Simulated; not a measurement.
**GaS (model structure) sheet: optical absorption**

Wanted: the polarisability per area and the absorbance of a GaS (model structure) sheet. The structure is a model built here, which may or may not match a known phase.

Method: DFT, PBE, plane-wave PAW, default files, scalar-relativistic, independent-particle optical response without local fields.

### 1. Set-up

The cell holds 4 atoms: 2 Ga and 2 S. Cell: a = 4.118 Å, b = 3.653 Å, c = 28.891 Å, α = 90.0°, β = 90.0°, γ = 90.0°. All In replaced by Ga in a single layer of InS. Vacuum lies along c. The height across the vacuum is the one that the program set for its solve, not the one typed.

### 2. Relaxation

The structure was built or cut out here, so it is relaxed before any spectrum is computed.

This step: DFT, PBE, plane-wave PAW, default files, scalar-relativistic, relaxation.

input.yaml

```yaml
crystal:
  lattice:
    - [4.1182915, 0.0, 0.0]
    - [0.0, 3.65287449, 0.0]
    - [0.0, 0.0, 18.745636]
  atoms:
    - { symbol: Ga, position: [0.0, 0.0, 0.43210289] }
    - { symbol: Ga, position: [0.5, 0.5, 0.56789711] }
    - { symbol: S, position: [0.63, 0.5, 0.44473491] }
    - { symbol: S, position: [0.13, 0.0, 0.55526509] }
  periodic: [true, true, false]
kpoints:
  mp_grid: { grid: [7, 7, 1] }
scf:
  occupations: { method: fermi_dirac, width: 0.05 }
hamiltonian:
  xc: pbe
  pseudopotentials: { kind: paw }
output:
  forces: true
  stress: true
relax:
  f_tol: 0.02
  max_steps: 50
  cell: {}
```

Command:

```bash
$ dft run input.yaml --threads 4 --pin off --max-ram 8192MiB --backend cpu --events-out ev --progress --plain --runs-dir out
```

Numbers of over 12 decimals in the logs are rounded to 6 here.

Log:

```text
Warning: crystal.periodic: the lattice vector that does not repeat stood 0.000° off the slab's normal, 18.746 Å along it as the deck builds it. The run solves the slab on a vector along the normal, 28.891 Å long, with every atom where it was (on the deck's vector they left 16.20 Å outside them, and the widest stretch free of ions among them is 2.07 Å). A fractional position that the run reports is one of the run's ce [...]
crystal.periodic: the lattice vector that does not repeat stood 0.000° off the slab's normal, 18.746 Å along it as the deck builds it. The run solves the slab on a vector along the normal, 28.891 Å long, with every atom where it was (on the deck's vector they left 16.20 Å outside them, and the widest stretch free of ions among them is 2.07 Å). A fractional position that the run reports is one of the run's cell, which [...]
Engine: dft, x86_64-unknown-linux-gnu
Pseudopotentials: kind: paw
Pseudopotential: Ga, paw, valence charge 13, recommended cutoff 420 eV (normal), Ga.paw
Pseudopotential: S, paw, valence charge 6, recommended cutoff 420 eV (normal), S.paw
Functional definition: PBE
  parameter kappa = 0.804
  parameter beta = 0.066725
  exchange = pbe_x(kappa = kappa, mu = beta*pi^2/3)
  correlation = pbe_c(beta = beta)
Crystal: 4 atoms, lattice volume = 434.626 Å³
Basis set: ecut = 420 eV, 8409 PW (Γ), exchange–correlation on 60×50×400 points (8 copies of the dense FFT grid, shifted against one another)
Bands: 23, of which v1, the nominal top of the filled ones, is band 19 counted from 1 (18 counted from 0)
Symmetry: 4 space group operations
Space group: Pmn21 (ITA 31), of the structure as read, at distance tolerance 7.6e-5 Å
k-points: 16 of 49 (time reversal used)
Non-local potential: Ga, projectors of the file, l = 0: 2, l = 1: 2, l = 2: 3, l = 3: 1
Non-local potential: S, projectors of the file, l = 0: 2, l = 1: 2, l = 2: 2
PAW form: soft (Blöchl's): semilocal exchange-correlation on the pseudo side does not see the compensation charge
PAW one-centre angular grid: Ga, 590 points (default); XC on 64 Gauss nodes
PAW one-centre angular grid: S, 110 points (default); XC on 64 Gauss nodes
Initial density: superposition of atomic densities (neutral atoms: chi_scale 0, normalization atom), corrected by the library's trained network
Initial wavefunctions: pseudopotential atomic-orbital guess
Functional: x = pbe(κ = 0.804, μ = 0.219515), c = pbe(β = 0.066725)
SCF iter   1: F=—  HF=-9370.662266 eV  |F-HF|=—  |Δ(HF+E_count)|=         —  Δρ=2.31e-3  dr2=3.74e-2  ethr=1.77e-3  ⟨swp⟩=10.2  Hψ=2394  notcnv=0
preconditioner: auto → LDOS  [metal: Δε(μ)=0.022 eV  Ē_g=13.446 eV  σ=0.050 eV  W_gap=0.11  n_scr=44 (ndim 8)  ℏωp=11.0 eV  f_vac=0.765  D(μ)=2.08/eV (n_scr^D=8)  β→1.0]
SCF iter   2: F=—  HF=-9370.653281 eV  |F-HF|=—  |Δ(HF+E_count)|=   8.98e-3  Δρ=8.51e-4  dr2=3.14e-3  ethr=9.84e-5  ⟨swp⟩=3.3  Hψ=980  notcnv=0
SCF iter   3: F=—  HF=-9370.653275 eV  |F-HF|=—  |Δ(HF+E_count)|=   6.25e-6  Δρ=3.78e-4  dr2=1.40e-3  ethr=8.25e-6  ⟨swp⟩=3.0  Hψ=766  notcnv=0
SCF iter   4: F=—  HF=-9370.653077 eV  |F-HF|=—  |Δ(HF+E_count)|=   1.98e-4  Δρ=1.99e-4  dr2=3.44e-4  ethr=3.70e-6  ⟨swp⟩=3.2  Hψ=771  notcnv=0
SCF iter   5: F=—  HF=-9370.652996 eV  |F-HF|=—  |Δ(HF+E_count)|=   8.11e-5  Δρ=3.72e-5  dr2=6.42e-6  ethr=9.06e-7  ⟨swp⟩=3.0  Hψ=717  notcnv=0
SCF iter   6: F=—  HF=-9370.653028 eV  |F-HF|=—  |Δ(HF+E_count)|=   3.25e-5  Δρ=1.47e-5  dr2=1.12e-6  ethr=1.69e-8  ⟨swp⟩=3.1  Hψ=876  notcnv=0
SCF iter   7: F=—  HF=-9370.653028 eV  |F-HF|=—  |Δ(HF+E_count)|=   5.41e-8  Δρ=6.29e-6  dr2=1.02e-7  ethr=2.95e-9  ⟨swp⟩=2.6  Hψ=823  notcnv=0
SCF iter   8: F=-9370.653028 eV  HF=-9370.653028 eV  |F-HF|=4.97e-8  |Δ(HF+E_count)|=   1.22e-7  Δρ=1.60e-6  dr2=1.07e-8  ethr=2.63e-10  ⟨swp⟩=5.7  Hψ=1689  notcnv=0
SCF 1 converged in 8 iterations: F = -9370.653028 eV  dr2 = 1.07e-8
  greatest PAW one-centre occupation: 0.995 electrons in one spin orbital (limit 2), on the Ga atom at site 1 (counted from 0), in its partial waves of l = 2
relax step   1: F+E_penalty+E_count = -9370.65302837 eV  Δ(F+E_penalty+E_count) = +0.000e0 eV  max|allowed force component| = 1.130e0 eV/Å  Δτ_max = 0.0000 Å  P = +0.673 N/m  Ω = 434.626 Å³  fix = [c, alpha, beta]  reactions: c +0.000 N/m  (8 SCF iters, dr2 threshold 1.00e-7 eV, accepted)
Crystal: 4 atoms, lattice volume = 429.579 Å³
Basis set: ecut = 420 eV, 8369 PW (Γ), exchange–correlation on 60×50×400 points (8 copies of the dense FFT grid, shifted against one another)
Initial density: handed on by an earlier stage of this run
Initial wavefunctions: those handed on with the density
iter 1 solved again at ethr=3.88e-4 eV; its pass at ethr=3.10e-3 eV (dr2=1.47e-1 eV) is discarded
SCF iter   1: F=—  HF=-9371.057249 eV  |F-HF|=—  |Δ(HF+E_count)|=         —  Δρ=5.88e-3  dr2=1.38e-1  ethr=3.88e-4  ⟨swp⟩=1.9  Hψ=2924  notcnv=0
preconditioner: auto → LDOS  [metal: Δε(μ)=0.062 eV  Ē_g=13.446 eV  σ=0.050 eV  W_gap=0.30  n_scr=44 (ndim 8)  ℏωp=11.0 eV  f_vac=0.768  D(μ)=2.51/eV (n_scr^D=8)  β→1.0]
SCF iter   2: F=—  HF=-9371.043064 eV  |F-HF|=—  |Δ(HF+E_count)|=   1.42e-2  Δρ=2.75e-3  dr2=7.80e-2  ethr=3.63e-4  ⟨swp⟩=3.8  Hψ=729  notcnv=0
SCF iter   3: F=—  HF=-9371.027200 eV  |F-HF|=—  |Δ(HF+E_count)|=   1.59e-2  Δρ=1.06e-3  dr2=8.90e-3  ethr=2.05e-4  ⟨swp⟩=3.6  Hψ=814  notcnv=0
SCF iter   4: F=—  HF=-9371.025467 eV  |F-HF|=—  |Δ(HF+E_count)|=   1.73e-3  Δρ=4.48e-4  dr2=1.36e-3  ethr=2.34e-5  ⟨swp⟩=2.5  Hψ=575  notcnv=0
SCF iter   5: F=—  HF=-9371.025280 eV  |F-HF|=—  |Δ(HF+E_count)|=   1.86e-4  Δρ=9.54e-5  dr2=7.21e-5  ethr=3.59e-6  ⟨swp⟩=2.8  Hψ=739  notcnv=0
SCF iter   6: F=—  HF=-9371.025117 eV  |F-HF|=—  |Δ(HF+E_count)|=   1.63e-4  Δρ=7.88e-5  dr2=1.35e-5  ethr=1.90e-7  ⟨swp⟩=3.0  Hψ=889  notcnv=0
SCF iter   7: F=—  HF=-9371.025108 eV  |F-HF|=—  |Δ(HF+E_count)|=   8.60e-6  Δρ=1.45e-5  dr2=9.56e-7  ethr=3.56e-8  ⟨swp⟩=2.6  Hψ=738  notcnv=0
SCF iter   8: F=-9371.025109 eV  HF=-9371.025109 eV  |F-HF|=1.80e-7  |Δ(HF+E_count)|=   9.24e-7  Δρ=4.69e-6  dr2=1.19e-7  ethr=1.05e-9  ⟨swp⟩=6.4  Hψ=1752  notcnv=0
SCF 2 converged in 8 iterations: F = -9371.025109 eV  dr2 = 1.19e-7
relax step   2: F+E_penalty+E_count = -9371.02510948 eV  Δ(F+E_penalty+E_count) = -3.721e-1 eV  max|allowed force component| = 8.153e-1 eV/Å  Δτ_max = 0.1841 Å  P = -0.888 N/m  Ω = 429.579 Å³  energy of the carried Pulay correction = +1.801e-4 eV  fix = [c, alpha, beta]  reactions: c -0.000 N/m  (8 SCF iters, dr2 threshold 4.00e-7 eV, accepted)
Crystal: 4 atoms, lattice volume = 420.004 Å³
Basis set: ecut = 420 eV, 8197 PW (Γ), exchange–correlation on 60×50×400 points (8 copies of the dense FFT grid, shifted against one another)
iter 1 solved again at ethr=1.82e-4 eV; its pass at ethr=3.10e-3 eV (dr2=6.93e-2 eV) is discarded
SCF iter   1: F=—  HF=-9371.314286 eV  |F-HF|=—  |Δ(HF+E_count)|=         —  Δρ=4.63e-3  dr2=6.93e-2  ethr=1.82e-4  ⟨swp⟩=2.1  Hψ=3135  notcnv=0
preconditioner: auto → LDOS  [insulator: Δε(μ)=0.133 eV  Ē_g=13.427 eV  σ=0.050 eV  W_gap=0.53  n_scr=44 (ndim 8)  ℏωp=11.2 eV  f_vac=0.766  D(μ)=1.37/eV (n_scr^D=6)  ε∞_Penn≈1.7  β→1.0]
SCF iter   2: F=—  HF=-9371.313981 eV  |F-HF|=—  |Δ(HF+E_count)|=   3.05e-4  Δρ=1.86e-3  dr2=5.45e-2  ethr=1.82e-4  ⟨swp⟩=4.4  Hψ=911  notcnv=0
SCF iter   3: F=—  HF=-9371.302215 eV  |F-HF|=—  |Δ(HF+E_count)|=   1.18e-2  Δρ=7.44e-4  dr2=6.85e-3  ethr=1.43e-4  ⟨swp⟩=4.6  Hψ=864  notcnv=0
SCF iter   4: F=—  HF=-9371.300656 eV  |F-HF|=—  |Δ(HF+E_count)|=   1.56e-3  Δρ=1.65e-4  dr2=2.32e-4  ethr=1.80e-5  ⟨swp⟩=2.7  Hψ=682  notcnv=0
SCF iter   5: F=—  HF=-9371.300614 eV  |F-HF|=—  |Δ(HF+E_count)|=   4.19e-5  Δρ=3.86e-5  dr2=8.79e-6  ethr=6.11e-7  ⟨swp⟩=3.1  Hψ=777  notcnv=0
SCF iter   6: F=—  HF=-9371.300613 eV  |F-HF|=—  |Δ(HF+E_count)|=   1.26e-6  Δρ=1.40e-5  dr2=4.45e-7  ethr=2.31e-8  ⟨swp⟩=2.9  Hψ=895  notcnv=0
SCF iter   7: F=-9371.300613 eV  HF=-9371.300613 eV  |F-HF|=2.49e-7  |Δ(HF+E_count)|=   5.84e-7  Δρ=5.98e-6  dr2=1.62e-7  ethr=1.05e-9  ⟨swp⟩=6.6  Hψ=2007  notcnv=0
SCF 3 converged in 7 iterations: F = -9371.300613 eV  dr2 = 1.62e-7
relax step   3: F+E_penalty+E_count = -9371.30061306 eV  Δ(F+E_penalty+E_count) = -2.755e-1 eV  max|allowed force component| = 1.465e-1 eV/Å  Δτ_max = 0.1956 Å  P = -2.155 N/m  Ω = 420.004 Å³  energy of the carried Pulay correction = +5.277e-4 eV  fix = [c, alpha, beta]  reactions: c -0.000 N/m  (7 SCF iters, dr2 threshold 4.00e-7 eV, accepted)
[...]
relax step   4: F+E_penalty+E_count = -9371.38622499 eV  Δ(F+E_penalty+E_count) = -8.561e-2 eV  max|allowed force component| = 2.823e-1 eV/Å  Δτ_max = 0.0603 Å  P = -2.004 N/m  Ω = 408.691 Å³  energy of the carried Pulay correction = +9.486e-4 eV  fix = [c, alpha, beta]  reactions: c -0.000 N/m  (7 SCF iters, dr2 threshold 4.00e-7 eV, accepted)
[...]
relax step   5: F+E_penalty+E_count = -9371.51056952 eV  Δ(F+E_penalty+E_count) = -1.243e-1 eV  max|allowed force component| = 1.672e-1 eV/Å  Δτ_max = 0.1006 Å  P = -0.325 N/m  Ω = 386.276 Å³  energy of the carried Pulay correction = +1.817e-3 eV  fix = [c, alpha, beta]  reactions: c -0.000 N/m  (6 SCF iters, dr2 threshold 4.00e-7 eV, accepted)
[...]
relax step   6: F+E_penalty+E_count = -9371.52144678 eV  Δ(F+E_penalty+E_count) = -1.088e-2 eV  max|allowed force component| = 2.518e-2 eV/Å  Δτ_max = 0.0416 Å  P = -0.027 N/m  Ω = 385.375 Å³  energy of the carried Pulay correction = +1.853e-3 eV  fix = [c, alpha, beta]  reactions: c -0.000 N/m  (6 SCF iters, dr2 threshold 4.00e-7 eV, accepted)
[...]
relax step   7: F+E_penalty+E_count = -9371.52162967 eV  Δ(F+E_penalty+E_count) = -1.829e-4 eV  max|allowed force component| = 1.758e-3 eV/Å  Δτ_max = 0.0058 Å  P = -0.006 N/m  Ω = 385.079 Å³  energy of the carried Pulay correction = +1.865e-3 eV  fix = [c, alpha, beta]  reactions: c -0.000 N/m  (6 SCF iters, dr2 threshold 3.96e-8 eV, accepted)
Basis set: ecut = 420 eV, 7489 PW (Γ), exchange–correlation on 50×50×400 points (8 copies of the dense FFT grid, shifted against one another)
Initial wavefunctions: pseudopotential atomic-orbital guess (no wavefunctions were taken with the density)
iter 1 solved again at ethr=2.49e-7 eV; its pass at ethr=3.10e-3 eV (dr2=9.46e-5 eV) is discarded
SCF iter   1: F=—  HF=-9371.520065 eV  |F-HF|=—  |Δ(HF+E_count)|=         —  Δρ=6.58e-5  dr2=4.99e-6  ethr=2.49e-7  ⟨swp⟩=4.9  Hψ=3936  notcnv=0
preconditioner: auto → LDOS  [insulator: Δε(μ)=0.156 eV  Ē_g=13.629 eV  σ=0.050 eV  W_gap=0.52  n_scr=44 (ndim 8)  ℏωp=11.7 eV  f_vac=0.764  D(μ)=1.34/eV (n_scr^D=6)  ε∞_Penn≈1.7  β→1.0]
SCF iter   2: F=—  HF=-9371.520090 eV  |F-HF|=—  |Δ(HF+E_count)|=   2.49e-5  Δρ=4.40e-5  dr2=3.65e-6  ethr=1.31e-8  ⟨swp⟩=3.1  Hψ=860  notcnv=0
SCF iter   3: F=—  HF=-9371.519960 eV  |F-HF|=—  |Δ(HF+E_count)|=   1.30e-4  Δρ=2.59e-5  dr2=1.69e-6  ethr=9.61e-9  ⟨swp⟩=2.5  Hψ=792  notcnv=0
SCF iter   4: F=—  HF=-9371.519958 eV  |F-HF|=—  |Δ(HF+E_count)|=   1.71e-6  Δρ=8.31e-6  dr2=1.75e-7  ethr=4.44e-9  ⟨swp⟩=2.2  Hψ=702  notcnv=0
SCF iter   5: F=—  HF=-9371.519958 eV  |F-HF|=—  |Δ(HF+E_count)|=   2.29e-7  Δρ=1.60e-6  dr2=1.36e-8  ethr=4.60e-10  ⟨swp⟩=3.2  Hψ=872  notcnv=0
SCF iter   6: F=—  HF=-9371.519958 eV  |F-HF|=—  |Δ(HF+E_count)|=   1.11e-8  Δρ=2.89e-7  dr2=4.78e-10  ethr=3.58e-11  ⟨swp⟩=2.5  Hψ=714  notcnv=0
SCF iter   7: F=—  HF=-9371.519958 eV  |F-HF|=—  |Δ(HF+E_count)|=   4.81e-9  Δρ=1.18e-7  dr2=6.37e-11  ethr=1.26e-12  ⟨swp⟩=3.4  Hψ=858  notcnv=0
SCF iter   8: F=-9371.519958 eV  HF=-9371.519958 eV  |F-HF|=4.46e-10  |Δ(HF+E_count)|=   1.15e-9  Δρ=4.26e-8  dr2=2.52e-12  ethr=1.00e-12  ⟨swp⟩=8.7  Hψ=2560  notcnv=0
SCF 8 converged in 8 iterations: F = -9371.519958 eV  dr2 = 2.52e-12
relax step   8: F+E_penalty+E_count = -9371.51995797 eV  Δ(F+E_penalty+E_count) = +1.672e-3 eV  max|allowed force component| = 1.752e-3 eV/Å  Δτ_max = 0.0000 Å  P = -0.009 N/m  Ω = 385.079 Å³  fix = [c, alpha, beta]  reactions: c -0.000 N/m  stress off target by 1.22e-2 N/m on what of the cell is left free  SCF on the basis re-selected at this cell (its energy is not comparable with the rows above)  (8 SCF iters)
basis re-selected at this cell: Δ(F+E_penalty+E_count) = +1.672e-3 eV, ΔP = -0.003 N/m vs the last step (what re-selecting the basis moved, of the pressure what is left beyond the Pulay correction that the steps carried, after the strain that the cell walked since its last selection, with what the two solves' SCF thresholds leave and, on support functions, any second-order correction that the steps lacked; it is no measure of the basis error at this ecutwfc). The dense FFT grid was sized anew with the basis: this SCF ran on 25×25×200 points, the steps before it on 30×25×200, so part of this shift can come from that change (see relax.cell in the input reference). [rest of the remark cut]
SCF converged after 8 iterations
Free energy (F): -9371.519958 eV
Harris-Foulkes:  -9371.519958 eV  (|F-HF|=4.46e-10)
Internal energy: -9371.508805 eV  (E = F + TS)
E sigma→0 (E₀):  -9371.514381 eV
Entropy (-TS):   -0.011153 eV (-2.788 meV/atom)
Fermi energy:    -4.002523 eV
--- Per-component energies (eV) ---
  E_band       = -573.734861
  E_kinetic    = 440.774283
  E_local      = -60085.700338  (includes V_loc(G=0)·N_el)
  E_nonlocal   = 905.153227
  E_hartree    = 29641.124540
  E_xc         = -331.411456
  E_vxc        = -289.082376  (∫ρ·V_xc dr)
  E_paw        = -5175.031845  (= ΣΔE_a)
  E_vpaw       = -827.128580  (= ΣTr[D̂ρ^β])
  E_aug_tail   = -0.000232  (compensation charges beyond the density's cutoff)
  E_ewald      = 25233.583016
  E_smearing   = -0.011153  (= −TS)
  E_closure    = 0.000000  (closes the sum)
  Σ components = -9371.519958   (vs F -9371.519958, Δ=0.00e0)
--- Forces (eV/Å), atoms counted from 1 ---
  atom   1  Ga     0.00004820     0.00000000    -0.00175182
  atom   2  Ga     0.00004820    -0.00000000     0.00175182
  atom   3  S     -0.00004808    -0.00000000     0.00087969
  atom   4  S     -0.00004808     0.00000000    -0.00087969
  max |Σ_I F_I| component: 2.33e-7 eV/Å
--- 2D stress c σ (N/m, compression-positive) ---
       -0.012167      -0.000000      -0.000000
       -0.000000      -0.005273      -0.000000
       -0.000000      -0.000000      -0.000000
  P = ½ c Tr σ = -0.0087 N/m
--- Relaxed structure (7 steps of the walk, 7 accepted, 1 SCFs on fresh bases) ---
  F+E_penalty+E_count = -9371.51995797 eV   max|allowed force component| = 1.752e-3 eV/Å   (the final SCF, on the basis selected at the relaxed cell)
  cell:  # Å, volume = 385.0789 Å³
    - [3.651112, 2.6077972962434267e-17, 0]
    - [2.3130844959708622e-17, 3.650569, 0]
    - [0, 0, 28.891098]
  atoms:
    - { symbol: Ga, position: [0.064996, -4.067677737758013e-18, 0.285412] }
    - { symbol: Ga, position: [0.564996, 0.5, 0.363426] }
    - { symbol: S, position: [0.565004, 0.5, 0.275424] }
    - { symbol: S, position: [0.065004, 4.067677737758012e-18, 0.373414] }
```

Run time: 21 s. Hardware: 4 threads of Intel Xeon Platinum 8488C (Sapphire Rapids), shared host; peak memory 0.77 GiB.

With the open boundary the program solves in a cell lengthened to 28.9 Å along the normal; volumes below are of that cell.

Relaxation path:

```
step  energy less that of the first step (eV)  largest force component (eV/Å)  volume (Å³)
   1                                   0.0000                          1.1305       434.63
   2                                  -0.3721                          0.8153       429.58
   3                                  -0.6476                          0.1465       420.00
   4                                  -0.7332                          0.2823       408.69
   5                                  -0.8575                          0.1672       386.28
   6                                  -0.8684                          0.0252       385.38
   7                                  -0.8686                          0.0018       385.08
  8*                                  -0.8669                          0.0018       385.08
```

Relaxation steps marked * repeat the geometry before them on a plane-wave basis chosen anew for their cell, so energy and pressure can jump there.

Forces are held to the 4 operations that the run works with; a distortion that breaks them can't arise in this run.

```
cell as run  before  after   change
      a (Å)   4.118  3.651  -11.3 %
      b (Å)   3.653  3.651   -0.1 %
```

The atoms that moved most (Å, along periodic axes as changes of fractional coordinates times the final cell, across vacuum about the mean position):

```
atom      dx     dy      dz  length
  S3  -0.237  0.000  -0.380   0.448
  S4  -0.237  0.000   0.380   0.448
 Ga1   0.237  0.000   0.146   0.279
 Ga2   0.237  0.000  -0.146   0.279
```

Final coordinates:

```cif
data_structure
_symmetry_space_group_name_H-M 'P 1'
_symmetry_Int_Tables_number 1
_cell_length_a 3.6511
_cell_length_b 3.6506
_cell_length_c 28.8911
_cell_angle_alpha 90.000
_cell_angle_beta 90.000
_cell_angle_gamma 90.000
_cell_volume 385.08
loop_
_atom_site_label
_atom_site_type_symbol
_atom_site_fract_x
_atom_site_fract_y
_atom_site_fract_z
_atom_site_occupancy
Ga1 Ga 0.06500 0.00000 0.28541 1
Ga2 Ga 0.56500 0.50000 0.36343 1
S3 S 0.56500 0.50000 0.27542 1
S4 S 0.06500 0.00000 0.37341 1
```

The relaxation ends with a largest force component of 0.0018 eV/Å.

(Continued in part 2 of 2.)

[Logs are printed without paths, hosts, clocks, repeated set-up lines and the standing remarks that a program may print on its own settings, such as how far it seeks lower states.]

[Hosts, paths, dates, database ids (printed as entryN), source tags and the programs' standing remarks are cut or masked in the printed files.]
